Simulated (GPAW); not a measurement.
Two runs on GeSe (Pnma).

The database entry behind the starting cell differs from later determinations by our own check (about 0.3 % short), so it need not match the best structure at ambient conditions.

```
Ge Se
1.0
    10.79000    0.00000    0.00000
     0.00000    3.82000    0.00000
     0.00000    0.00000    4.38000
Ge Se
4 4
Direct
  0.12100 0.75000 0.89400
  0.62100 0.75000 0.60600
  0.37900 0.25000 0.39400
  0.87900 0.25000 0.10600
  0.85200 0.75000 0.49700
  0.35200 0.75000 0.00300
  0.64800 0.25000 0.99700
  0.14800 0.25000 0.50300
```

The cell and positions come from the Crystallography Open Database and are kept as given unless a step says otherwise.

The first (GPAW, G0W0 on PBE, PAW, 2×4×4 mesh, 190 bands, screening to 60 eV, Godby-Needs plasmon pole) moved the gap on the mesh from 0.72 eV to 0.95 eV.

**Question.** What gap does the second give (GPAW, G0W0 on PBE, PAW, 2×4×4 mesh, 190 bands, screening to 60 eV, full frequency, Hilbert transform)?

0.98 eV, that is +0.03 eV from the first. These two treatments agree here; that need not hold for other pole counts or grids.

These stock PAW sets were not made for GW; the filled d or f shell of Ge and Se lies in the frozen core, which bears on start and correction.

In the G0W0 run levels were corrected at 1 k point alone, so a gap called «on the mesh» is the least over those, and an edge elsewhere would be missed.

Measured cost of this study's runs, whether or not they are used above (GPAW, PBE, GeSe, 8 atoms, cutoff 450 eV), all on 8 MPI ranks of Intel Xeon Platinum 8259CL at 2.50GHz (Skylake/Cascade Lake), shared host:

| run | k-mesh | bands | screening cutoff | frequencies | wall time |
| --- | --- | --- | --- | --- | --- |
| SCF | 2×6×6 | – | – | – | 17 s |
| states at fixed density | 2×4×4 | 419 | – | – | 2.2 min |
| G0W0 | 2×4×4 | 190 | 60 eV | plasmon pole | 2.4 min |
| G0W0 | 2×4×4 | 190 | 60 eV | full frequency | 3.9 min |

Each time is that of one step. Some steps read the files of earlier runs, which need not all be listed here.

[Paths, hosts, dates, memory and timing lines, banners, echoed tables and standing remarks are left out of the program output.]

[Logs are printed without paths, hosts, clocks, repeated set-up lines and the standing remarks that a program may print on its own settings, such as how far it seeks lower states.]

[Runs of the session that timed out or met a known fault of the program may be left out.]

[Hosts, paths, dates, database ids (printed as entryN), source tags and the programs' standing remarks are cut or masked in the printed files.]
